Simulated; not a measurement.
Entries from a set of simulations; values are calculated unless marked as measured.

KMgH3 (Pm-3m): the cell at rest. The structure is cubic, space group Pm-3m (No. 221). Conventional cell: a = 3.914 Å, b = 3.914 Å, c = 3.914 Å, α = 90.00°, β = 90.00°, γ = 90.00°. Nearest to K lie 12 H at 2.77 Å. Nearest to Mg lie 6 H at 1.96 Å. Nearest to H lie 2 Mg at 1.96 Å and 4 K at 2.77 Å and 8 H at 2.77 Å. Farther neighbours are not listed. The calculation used DFT LDA, scalar-relativistic, plane waves, PseudoDojo norm-conserving pseudopotentials, with cutoff 1142.88 eV, 8×8×8 k-mesh, fixed occupations in one of its runs. The space group after relaxation (within 0.01 Å) is Pm-3m and the lattice constant a is 3.914 Å. The lattice constant b is 3.914 Å, the lattice constant c is 3.914 Å and the volume per atom is 12.0 Å³. The gap on the k-mesh is 2.33 eV. It took 3 runs, 38 s in all on 4 threads of Arm Neoverse N1, shared host (the runs of this entry). The forces vanish by symmetry and the pressure is 0.001 GPa, within the tolerances set. The cell now holds 11.99 Å³/atom. The relaxation keeps the symmetry of its start, so it says nothing on stability against lower symmetry.

```xyz
5
Lattice="3.9142 0.0000 0.0000 0.0000 3.9142 0.0000 0.0000 0.0000 3.9142" Properties=species:S:1:pos:R:3 pbc="T T T"
K     0.0000    0.0000    0.0000
Mg    1.9571    1.9571    1.9571
H     0.0000    1.9571    1.9571
H     1.9571    0.0000    1.9571
H     1.9571    1.9571    0.0000
```

[Logs are printed without paths, hosts, clocks, repeated set-up lines and the standing remarks that a program may print on its own settings, such as how far it seeks lower states.]

[Hosts, paths, dates, database ids (printed as entryN), source tags and the programs' standing remarks are cut or masked in the printed files.]
